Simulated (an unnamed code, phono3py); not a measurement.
# Calculated records

### KCl (Sylvite, Fm-3m): thermal conductivity with phono3py

Symmetry: Fm-3m, No. 225, cubic system. The conventional cell has a = 6.077 Å, b = 6.077 Å, c = 6.077 Å, α = 90.00°, β = 90.00°, γ = 90.00°. K has 6 Cl at 3.04 Å nearest. Nearest to Cl lie 6 K at 3.04 Å. Farther neighbours and most contacts between anions are not listed.

```
K Cl
1.0
     0.00000    3.03864    3.03864
     3.03864    0.00000    3.03864
     3.03864    3.03864    0.00000
K Cl
1 1
Cartesian
  0.0000 0.0000 0.0000
  3.0386 3.0386 3.0386
```

| Property | Result |
| --- | --- |
| method | DFT LDA, scalar-relativistic, plane waves, PAW; PAW set soft_1; phono3py on the unnamed code's force constants (and 1 further level or step) |
| program | phono3py 4.10.0 and the unnamed code |
| settings of one run | third order supercell 3×3×3, 6×6×6 supercell, pair cutoff 4.447 Å, dipole term on, q-mesh of the transport sums 17×17×17, isotopes natural, solver RTA, delta function tetrahedron |
| cost | 19 runs, 11 min in all on 8 threads of Intel Xeon at 2.70GHz, shared host (the runs of this entry) |
| notes | The last step of the mesh series (21 to 27) moves κ at 300 K by +0.3 %, while the coarsest mesh gives 244 % of the densest value. A measured thermal conductivity near room temperature is 7.1 W/m/K (arXiv:1611.05714); the calculated 14.0 W/m/K differs by +97 %. The relaxed cell is 10 % smaller in volume than the database cell, which stiffens most phonons and usually raises κ; no run here tested that. Four-phonon, defect and boundary scattering, which are left out, would lower the calculated value; thermal expansion is left out too. |
| κ at 300 K, RTA, natural isotopes, mesh 17×17×17 | 10.3 W/m/K |
| κ at 300 K, RTA, pure, mesh 17×17×17 | 10.7 W/m/K |
| κ at 300 K, LBTE, mesh 17×17×17 | 14.0 W/m/K |
| κ at 300 K, with coherences, mesh 17×17×17 | 10.4 W/m/K |
| κ at 300 K, no dipole term, mesh 17×17×17 | 10.2 W/m/K |

On these constants κ of KCl (Sylvite) at 300 K is 10.3 W/(m K) in the base run, by relaxation time; smearing and coherences move that between 10.3 and 10.8. The full solution gives 14.0 W/(m K) (phono3py, mesh 17×17×17). On the same constants and mesh the unnamed code's figure, which includes its coherence part, and phono3py's, which doesn't, differ by up to 4.2 %; with phono3py's own coherence part added, which is defined differently, the largest difference is 0.20 %.

[Logs are printed without paths, hosts, clocks, repeated set-up lines and the standing remarks that a program may print on its own settings, such as how far it seeks lower states.]

[Hosts, paths, dates, database ids (printed as entryN), source tags and the programs' standing remarks are cut or masked in the printed files.]

[A step with changed settings may run another functional than the one named; its input shows which.]
